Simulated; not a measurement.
**H_i (bond centre, by F) (−1) in a 54-atom cell of KF (Fm-3m)**

One charge state (−1) of a hydrogen interstitial in KF (Fm-3m), run in a cell of 54 host atoms with 1 H put in.

Method: plane-wave PAW DFT, PBEsol and HSE06; relaxation and single points of a defect supercell at fixed charge in a uniform background.

### 1. The starting structure

The cell holds 55 atoms: 27 K, 27 F and 1 H. Cell: a = 11.262 Å, b = 11.262 Å, c = 11.262 Å, α = 60.0°, β = 60.0°, γ = 60.0°. It derives from KF (space group Fm-3m). Nearest the centre at fractional (0.417, 0.583, 0.583): H55 at 0.00 Å, F28 at 1.33 Å, K35 at 1.33 Å, K29 at 2.97 Å, K33 at 2.97 Å, K47 at 2.97 Å, K51 at 2.97 Å, F16 at 2.97 Å. The cell carries charge −1.

Coordinates:

```xyz
55
Lattice="0.0000 7.9632 7.9632 7.9632 0.0000 7.9632 7.9632 7.9632 0.0000" Properties=species:S:1:pos:R:3 pbc="T T T"
K     0.0000    0.0000    0.0000
F     2.6544    2.6544    2.6544
K     2.6544    2.6544    0.0000
F     5.3088    5.3088    2.6544
K     5.3088    5.3088    0.0000
F     7.9632    7.9632    2.6544
K     2.6544    0.0000    2.6544
F     5.3088    2.6544    5.3088
K     5.3088    2.6544    2.6544
F     7.9632    5.3088    5.3088
K     7.9632    5.3088    2.6544
F    10.6177    7.9632    5.3088
K     5.3088    0.0000    5.3088
F     7.9632    2.6544    7.9632
K     7.9632    2.6544    5.3088
F    10.6177    5.3088    7.9632
K    10.6177    5.3088    5.3088
F    13.2721    7.9632    7.9632
K     0.0000    2.6544    2.6544
F     2.6544    5.3088    5.3088
K     2.6544    5.3088    2.6544
F     5.3088    7.9632    5.3088
K     5.3088    7.9632    2.6544
F     7.9632   10.6177    5.3088
K     2.6544    2.6544    5.3088
F     5.3088    5.3088    7.9632
K     5.3088    5.3088    5.3088
F     7.9632    7.9632    7.9632
K     7.9632    7.9632    5.3088
F    10.6177   10.6177    7.9632
K     5.3088    2.6544    7.9632
F     7.9632    5.3088   10.6177
K     7.9632    5.3088    7.9632
F    10.6177    7.9632   10.6177
K    10.6177    7.9632    7.9632
F    13.2721   10.6177   10.6177
K     0.0000    5.3088    5.3088
F     2.6544    7.9632    7.9632
K     2.6544    7.9632    5.3088
F     5.3088   10.6177    7.9632
K     5.3088   10.6177    5.3088
F     7.9632   13.2721    7.9632
K     2.6544    5.3088    7.9632
F     5.3088    7.9632   10.6177
K     5.3088    7.9632    7.9632
F     7.9632   10.6177   10.6177
K     7.9632   10.6177    7.9632
F    10.6177   13.2721   10.6177
K     5.3088    5.3088   10.6177
F     7.9632    7.9632   13.2721
K     7.9632    7.9632   10.6177
F    10.6177   10.6177   13.2721
K    10.6177   10.6177   10.6177
F    13.2721   13.2721   13.2721
H     9.2904    7.9632    7.9632
```

The host's dielectric constants go in as inputs: 2.02 for the electrons alone, 6.21 with the ions, from a response run on this crystal (DFPT, PBEsol) at that run's own cell.

The cell's shortest repeat is 11.3 Å.

### 2. Geometry, PBEsol

Random displacements of about 0.05 Å break the site symmetry at the start, so that the relaxation can reach a distorted minimum if there is one. Forces are taken at one point at (¼, ¼, ¼). The cell holds 1 electron more than the neutral one, with a uniform background that keeps it neutral on the whole.

The input, qm1.relax/input.yaml:

```yaml
crystal:
  lattice:
    - [0.0, 2.6544134, 2.6544134]
    - [2.6544134, 0.0, 2.6544134]
    - [2.6544134, 2.6544134, 0.0]
  atoms:
    - { symbol: K, position: [0.0, 0.0, 0.0] }
    - { symbol: F, position: [0.5, 0.5, 0.5] }
  supercell: [3, 3, 3]
  defects:
    - { interstitial: { symbol: H, position: [0.416667, 0.583333, 0.583333] } }
total_charge: -1
basis:
  ecutwfc: 420
  xc_grid: 2
hamiltonian:
  xc: pbesol
  pseudopotentials: { kind: paw, paw: { folder: soft_1 }, xc_functional: pbe }
kpoints:
  mp_grid: { grid: [1, 1, 1], shift: [0.25, 0.25, 0.25] }
scf:
  occupations: { method: fixed }
  max_iter: 100
output:
  forces: true
  charged_corrections:
    epsilon: 2.02
    static_epsilon: 6.21
    defect_position: [0.416667, 0.583333, 0.583333]
relax:
  f_tol: 0.02
  max_steps: 60
  random_displacement: { amplitude: 0.05, seed: 2664 }
checkpoint:
  write: "../qm1.relax.run"
  compress: false
  write_wavefunctions: true
  write_every: 100000
```

Launch:

```console
> dft run input.yaml --threads 4 --pin off --max-ram 14131MiB --backend cpu --events-out ev --progress --plain --runs-dir out
```

Numbers of over 12 decimals in the logs are rounded to 6 here.

Log:

```text
[... repeated set-up lines and file paths are left out, and long positions are rounded to six places ...]
Engine: dft, aarch64-unknown-linux-gnu
Pseudopotentials: kind: paw
Pseudopotential: K, paw, valence charge 9, recommended cutoff 420 eV (normal), soft_1/K.paw
Pseudopotential: F, paw, valence charge 7, recommended cutoff 420 eV (normal), soft_1/F.paw
Pseudopotential: H, paw, valence charge 1, recommended cutoff 420 eV (normal), soft_1/H.paw
Functional definition: PBEsol
  exchange = pbesol_x
  correlation = pbesol_c
Crystal: 55 atoms, lattice volume = 1009.949 Å³
Basis set: ecut = 420 eV, 19795 PW (Γ), exchange–correlation on 160×160×160 points (8 copies of the dense FFT grid, shifted against one another)
Bands: 272, of which v1, the nominal top of the filled ones, is band 217 counted from 1 (216 counted from 0)
Symmetry: 1 space group operations
k-points: 1
Non-local potential: K, projectors of the file, l = 0: 3, l = 1: 2, l = 2: 2
Non-local potential: F, projectors of the file, l = 0: 2, l = 1: 2, l = 2: 1
Non-local potential: H, projectors of the file, l = 0: 2, l = 1: 1
PAW form: soft (Blöchl's): semilocal exchange-correlation on the pseudo side does not see the compensation charge
PAW frozen core: K, regenerated for the run's functional, and the local potential with it (the file was generated under x = pbe(κ = 0.804, μ = 0.219515), c = pbe(β = 0.066725))
PAW frozen core: F, regenerated for the run's functional, and the local potential with it (the file was generated under x = pbe(κ = 0.804, μ = 0.219515), c = pbe(β = 0.066725))
PAW one-centre angular grid: K, 110 points (default); XC on 64 Gauss nodes
PAW one-centre angular grid: F, 110 points (default); XC on 64 Gauss nodes
PAW one-centre angular grid: H, 110 points (default); XC on 64 Gauss nodes
Initial density: superposition of atomic densities (chi_scale 0.1, normalization cell, long waves kept (reshape's long-wave potential 0.04 eV rms))
Initial wavefunctions: pseudopotential atomic-orbital guess
Functional: x = pbesol(κ = 0.804, μ = 0.123457), c = pbesol(β = 0.046)
SCF iter   1: F=—  HF=-62714.985724 eV  |F-HF|=—  |Δ(HF+E_count)|=         —  Δρ=2.23e-1  dr2=4.31e2  ethr=3.10e-3  ⟨swp⟩=5.0  Hψ=870  notcnv=0  defer=54
preconditioner: auto → Resta (q_TF=auto, 2.370 Å⁻¹)  ε∞=3.3  [insulator: Δε(μ)=0.909 eV  Ē_g=15.173 eV  n_scr=258 (ndim 8)  ℏωp=22.8 eV  f_vac=0.000  ε∞_Penn≈3.3]
SCF iter   2: F=—  HF=-62634.853545 eV  |F-HF|=—  |Δ(HF+E_count)|=    8.01e1  Δρ=1.13e-1  dr2=7.17e1  ethr=3.10e-3  ⟨swp⟩=5.0  Hψ=795  notcnv=0  defer=52
SCF iter   3: F=—  HF=-62618.112651 eV  |F-HF|=—  |Δ(HF+E_count)|=    1.67e1  Δρ=2.61e-2  dr2=6.14e0  ethr=3.10e-3  ⟨swp⟩=3.0  Hψ=487  notcnv=0  defer=53
SCF iter   4: F=—  HF=-62618.394871 eV  |F-HF|=—  |Δ(HF+E_count)|=   2.82e-1  Δρ=2.35e-2  dr2=8.34e0  ethr=1.41e-3  ⟨swp⟩=4.0  Hψ=760  notcnv=0  defer=53
SCF iter   5: F=—  HF=-62617.428092 eV  |F-HF|=—  |Δ(HF+E_count)|=   9.67e-1  Δρ=7.49e-3  dr2=4.28e-1  ethr=1.41e-3  ⟨swp⟩=3.0  Hψ=488  notcnv=0  defer=53
SCF iter   6: F=—  HF=-62617.516981 eV  |F-HF|=—  |Δ(HF+E_count)|=   8.89e-2  Δρ=4.49e-3  dr2=1.46e-1  ethr=9.87e-5  ⟨swp⟩=3.0  Hψ=568  notcnv=0  defer=53
SCF iter   7: F=—  HF=-62617.514019 eV  |F-HF|=—  |Δ(HF+E_count)|=   2.96e-3  Δρ=1.86e-3  dr2=3.28e-2  ethr=3.35e-5  ⟨swp⟩=3.0  Hψ=498  notcnv=0  defer=53
SCF iter   8: F=—  HF=-62617.512067 eV  |F-HF|=—  |Δ(HF+E_count)|=   1.95e-3  Δρ=5.70e-4  dr2=4.50e-3  ethr=7.57e-6  ⟨swp⟩=2.0  Hψ=374  notcnv=0  defer=53
SCF iter   9: F=—  HF=-62617.514643 eV  |F-HF|=—  |Δ(HF+E_count)|=   2.58e-3  Δρ=1.41e-4  dr2=3.84e-4  ethr=1.04e-6  ⟨swp⟩=2.0  Hψ=414  notcnv=0  defer=53
SCF iter  10: F=—  HF=-62617.514657 eV  |F-HF|=—  |Δ(HF+E_count)|=   1.46e-5  Δρ=5.74e-5  dr2=2.30e-5  ethr=8.85e-8  ⟨swp⟩=2.0  Hψ=387  notcnv=0  defer=53
SCF iter  11: F=-62617.514655 eV  HF=-62617.514662 eV  |F-HF|=6.31e-6  |Δ(HF+E_count)|=   4.29e-6  Δρ=3.68e-5  dr2=9.28e-6  ethr=2.30e-9  ⟨swp⟩=5.0  Hψ=793  notcnv=0
SCF 1 converged in 11 iterations: F = -62617.514655 eV  dr2 = 9.28e-6
  greatest PAW one-centre occupation: 0.988 electrons in one spin orbital (limit 2), on the K atom at site 34 (counted from 0), in its partial waves of l = 0
relax step   1: F+E_penalty+E_count = -62617.51465538 eV  Δ(F+E_penalty+E_count) = +0.000e0 eV  max|allowed force component| = 9.821e0 eV/Å  Δτ_max = 0.0000 Å  (11 SCF iters, dr2 threshold 1.00e-5 eV, accepted)
[... the SCF cycles and remarks between the steps are left out from here to the last step ...]
relax step   2: F+E_penalty+E_count = -62619.49848284 eV  Δ(F+E_penalty+E_count) = -1.984e0 eV  max|allowed force component| = 5.506e0 eV/Å  Δτ_max = 0.1962 Å  (7 SCF iters, dr2 threshold 1.00e-4 eV, accepted)
relax step   3: F+E_penalty+E_count = -62621.00668296 eV  Δ(F+E_penalty+E_count) = -1.508e0 eV  max|allowed force component| = 2.619e0 eV/Å  Δτ_max = 0.1943 Å  (7 SCF iters, dr2 threshold 1.00e-4 eV, accepted)
relax step   4: F+E_penalty+E_count = -62621.78783179 eV  Δ(F+E_penalty+E_count) = -7.811e-1 eV  max|allowed force component| = 2.009e0 eV/Å  Δτ_max = 0.1952 Å  (7 SCF iters, dr2 threshold 1.00e-4 eV, accepted)
relax step   5: F+E_penalty+E_count = -62622.30771791 eV  Δ(F+E_penalty+E_count) = -5.199e-1 eV  max|allowed force component| = 1.535e0 eV/Å  Δτ_max = 0.2000 Å  (6 SCF iters, dr2 threshold 1.00e-4 eV, accepted)
relax step   6: F+E_penalty+E_count = -62622.81202365 eV  Δ(F+E_penalty+E_count) = -5.043e-1 eV  max|allowed force component| = 5.033e-1 eV/Å  Δτ_max = 0.1906 Å  (6 SCF iters, dr2 threshold 1.00e-4 eV, accepted)
relax step   7: F+E_penalty+E_count = -62622.98650515 eV  Δ(F+E_penalty+E_count) = -1.745e-1 eV  max|allowed force component| = 4.647e-1 eV/Å  Δτ_max = 0.1988 Å  (6 SCF iters, dr2 threshold 2.72e-5 eV, accepted)
relax step   8: F+E_penalty+E_count = -62623.07614345 eV  Δ(F+E_penalty+E_count) = -8.964e-2 eV  max|allowed force component| = 6.319e-1 eV/Å  Δτ_max = 0.1932 Å  (6 SCF iters, dr2 threshold 2.32e-5 eV, accepted)
relax step   9: F+E_penalty+E_count = -62623.19104631 eV  Δ(F+E_penalty+E_count) = -1.149e-1 eV  max|allowed force component| = 3.296e-1 eV/Å  Δτ_max = 0.1953 Å  (6 SCF iters, dr2 threshold 1.00e-4 eV, accepted)
relax step  10: F+E_penalty+E_count = -62623.29320373 eV  Δ(F+E_penalty+E_count) = -1.022e-1 eV  max|allowed force component| = 2.098e-1 eV/Å  Δτ_max = 0.1961 Å  (6 SCF iters, dr2 threshold 2.96e-5 eV, accepted)
relax step  11: F+E_penalty+E_count = -62623.38390299 eV  Δ(F+E_penalty+E_count) = -9.070e-2 eV  max|allowed force component| = 1.778e-1 eV/Å  Δτ_max = 0.1952 Å  (6 SCF iters, dr2 threshold 1.20e-5 eV, accepted)
relax step  12: F+E_penalty+E_count = -62623.46703507 eV  Δ(F+E_penalty+E_count) = -8.313e-2 eV  max|allowed force component| = 1.182e-1 eV/Å  Δτ_max = 0.2000 Å  (6 SCF iters, dr2 threshold 1.28e-5 eV, accepted)
relax step  13: F+E_penalty+E_count = -62623.53259092 eV  Δ(F+E_penalty+E_count) = -6.556e-2 eV  max|allowed force component| = 6.618e-2 eV/Å  Δτ_max = 0.2000 Å  (8 SCF iters, dr2 threshold 6.17e-6 eV, accepted)
relax step  14: F+E_penalty+E_count = -62623.55428884 eV  Δ(F+E_penalty+E_count) = -2.170e-2 eV  max|allowed force component| = 6.990e-2 eV/Å  Δτ_max = 0.1950 Å  (8 SCF iters, dr2 threshold 1.37e-6 eV, accepted)
relax step  15: F+E_penalty+E_count = -62623.55713210 eV  Δ(F+E_penalty+E_count) = -2.843e-3 eV  max|allowed force component| = 3.693e-3 eV/Å  Δτ_max = 0.0285 Å  (6 SCF iters, dr2 threshold 1.53e-6 eV, accepted)
iter 1 solved again at ethr=4.21e-11 eV; its pass at ethr=3.10e-3 eV (dr2=1.83e-7 eV) is discarded
SCF iter   1: F=—  HF=-62623.557134 eV  |F-HF|=—  |Δ(HF+E_count)|=         —  Δρ=3.56e-6  dr2=1.83e-7  ethr=4.21e-11  ⟨swp⟩=1.0  Hψ=660  notcnv=0  defer=50
SCF iter   2: F=-62623.557132 eV  HF=-62623.557132 eV  |F-HF|=5.66e-8  |Δ(HF+E_count)|=   1.85e-6  Δρ=2.31e-6  dr2=8.67e-8  ethr=2.30e-11  ⟨swp⟩=1.0  Hψ=715  notcnv=0
SCF 16 converged in 2 iterations: F = -62623.557132 eV  dr2 = 8.67e-8
relax step  16: F+E_penalty+E_count = -62623.55713213 eV  Δ(F+E_penalty+E_count) = -2.279e-8 eV  max|allowed force component| = 3.694e-3 eV/Å  Δτ_max = 0.0000 Å  (2 SCF iters, accepted)
NSCF: frozen V_eff on 1 k-points
the band table was solved once a step of the walk had ended and its energy, with any forces and stress, was formed, with the checks that follow a solve (1175 applications of the Hamiltonian). They found nothing against the state; [...]
SCF converged after 2 iterations
Free energy (F): -62623.557132 eV
Harris-Foulkes:  -62623.557132 eV  (|F-HF|=5.66e-8)
Internal energy: -62623.557132 eV  (E = F + TS)
E sigma→0 (E₀):  -62623.557132 eV
Fermi energy:    5.624635 eV
--- Per-component energies (eV) ---
  E_band       = -3320.561868
  E_kinetic    = 12264.909374
  E_local      = -29891.942053  (includes V_loc(G=0)·N_el)
  E_nonlocal   = 2727.307860
  E_hartree    = 10740.459190
  E_xc         = -5708.871689
  E_vxc        = -7140.971239  (∫ρ·V_xc dr)
  E_paw        = -25918.482130  (= ΣΔE_a)
  E_vpaw       = -2760.801453  (= ΣTr[D̂ρ^β])
  E_aug_tail   = 0.017695  (compensation charges beyond the density's cutoff)
  E_ewald      = -26841.014233
  E_core_change = 4.058855  (= ΣΔE_core)
  E_smearing   = -0.000000  (= −TS)
  E_closure    = -0.000000  (closes the sum)
  E_deformation_potential = -13.085268  (in the stress; not in F)
  Σ components = -62623.557132   (vs F -62623.557132, Δ=0.00e0)
--- Forces (eV/Å), atoms counted from 1 ---
  atom   1  K     -0.00036942     0.00008266     0.00012516
  atom   2  F     -0.00006169     0.00005659    -0.00095371
  [... 9 atoms left out ...]
  atom  12  F     -0.00143375     0.00017470     0.00026554
  [... 15 atoms left out ...]
  atom  28  F      0.00125617    -0.00264488     0.00090177
  atom  29  K      0.00090303     0.00107972    -0.00046248
  atom  30  F      0.00001009     0.00113181     0.00050820
  [... 2 atoms left out ...]
  atom  33  K     -0.00004916    -0.00102127    -0.00014096
  atom  34  F      0.00045213    -0.00045368     0.00068695
  atom  35  K     -0.00128335    -0.00082504    -0.00129755
  [... 11 atoms left out ...]
  atom  47  K     -0.00006200     0.00222342    -0.00184341
  [... 3 atoms left out ...]
  atom  51  K      0.00018515     0.00026636    -0.00070917
  [... 3 atoms left out ...]
  atom  55  H     -0.00098903    -0.00004707     0.00369362
  max |Σ_I F_I| component: 6.40e-5 eV/Å
--- Charged-cell corrections in eV (Makov–Payne, q = -1.000 e, ε = 6.210) ---
  F (periodic)     = -62623.557132  (uncorrected; the corrections below are reported, never added to it)
  E_corr1          = +0.333762  (monopole, q²α_M/2εL)
  F Makov-Payne    = -62623.223370  (F + E_corr1; no measured alignment; for a localised charge, not one spread in a band: unchecked)
  no potential alignment in this run, which stands beside a crystal: run the host's input off dft write-host-input, and read the two finished runs by dft place-levels (neither reads a slab, a wire or a sheet, whose cell leaves a vacuum)
--- Band table (eV) ---
  k-point 0: bands = ["-24.5142", "-24.4814", "-24.4726", "-24.4724", [... 264 left out ...] "12.0210", "12.0742", "12.2546", "12.2549"]
--- Relaxed structure (16 steps of the walk, 16 accepted, 0 SCFs on fresh bases) ---
  F+E_penalty+E_count = -62623.55713213 eV   max|allowed force component| = 3.694e-3 eV/Å
  atoms:
    - { symbol: K, position: [-0.001017, 0.003095, -0.001699] }
    - { symbol: F, position: [0.163361, 0.167423, 0.168236] }
    [... 9 atoms left out ...]
    - { symbol: F, position: [0.124146, 0.517087, 0.845478] }
    [... 15 atoms left out ...]
    - { symbol: F, position: [0.513299, 0.516421, 0.456935] }
    - { symbol: K, position: [0.332595, 0.336369, 0.664653] }
    - { symbol: F, position: [0.512628, 0.517132, 0.845096] }
    [... 2 atoms left out ...]
    - { symbol: K, position: [0.331207, 0.671479, 0.329207] }
    - { symbol: F, position: [0.500326, 0.839900, 0.495700] }
    - { symbol: K, position: [0.332441, 0.669538, 0.665051] }
    [... 11 atoms left out ...]
    - { symbol: K, position: [0.665088, 0.336798, 0.664512] }
    [... 3 atoms left out ...]
    - { symbol: K, position: [0.667707, 0.671715, 0.328965] }
    [... 3 atoms left out ...]
    - { symbol: H, position: [0.415233, 0.419778, 0.748373] }
```

Wall time 2.6 min (4 threads of Arm Neoverse V2, shared host); peak memory 1.8 GiB; 10 min of CPU time.

Step by step:

```csv
step,energy less that of the first step (eV),largest force component (eV/Å)
1,0.0000,9.8207
2,-1.9838,5.5057
3,-3.4920,2.6192
4,-4.2732,2.0087
5,-4.7931,1.5354
6,-5.2974,0.5033
7,-5.4719,0.4647
8,-5.5615,0.6319
9,-5.6764,0.3296
10,-5.7785,0.2098
11,-5.8692,0.1778
12,-5.9524,0.1182
13,-6.0179,0.0662
14,-6.0396,0.0699
15,-6.0425,0.0037
16,-6.0425,0.0037
```

The atoms that moved most (Å, from the sites as typed, ahead of the random displacement, the mean shift of all atoms taken out):

```csv
atom,dx,dy,dz,length
H55,0.002,1.302,-1.307,1.845
F28,-0.222,-0.238,0.243,0.406
F12,0.223,-0.243,-0.196,0.384
F30,0.221,0.193,0.244,0.381
F24,-0.220,0.194,-0.194,0.352
F34,0.009,-0.033,0.062,0.070
F16,0.008,-0.060,0.033,0.069
F52,-0.021,-0.045,0.045,0.067
```

The largest force component ends at 0.0037 eV/Å, within the tolerance of 0.02 eV/Å. The energy fell by 6.04 eV, counted from the randomly displaced start.

Neighbours of H55 at the end:

```csv
atom,distance (Å)
K25,2.295
K35,2.297
K29,2.297
K47,2.297
F12,2.677
F24,2.678
F28,2.680
F30,2.680
```

(Part 1 of 2 ends here.)

[Logs are printed without paths, hosts, clocks, repeated set-up lines and the standing remarks that a program may print on its own settings, such as how far it seeks lower states.]

[Hosts, paths, dates, database ids (printed as entryN), source tags and the programs' standing remarks are cut or masked in the printed files.]

[A defect's name tells the site on which it was built; relaxed atoms can leave that site.]

[For some hosts the program warned that the k-mesh of the response run may be too coarse for force constants and the static dielectric constant; such warnings are not shown here.]
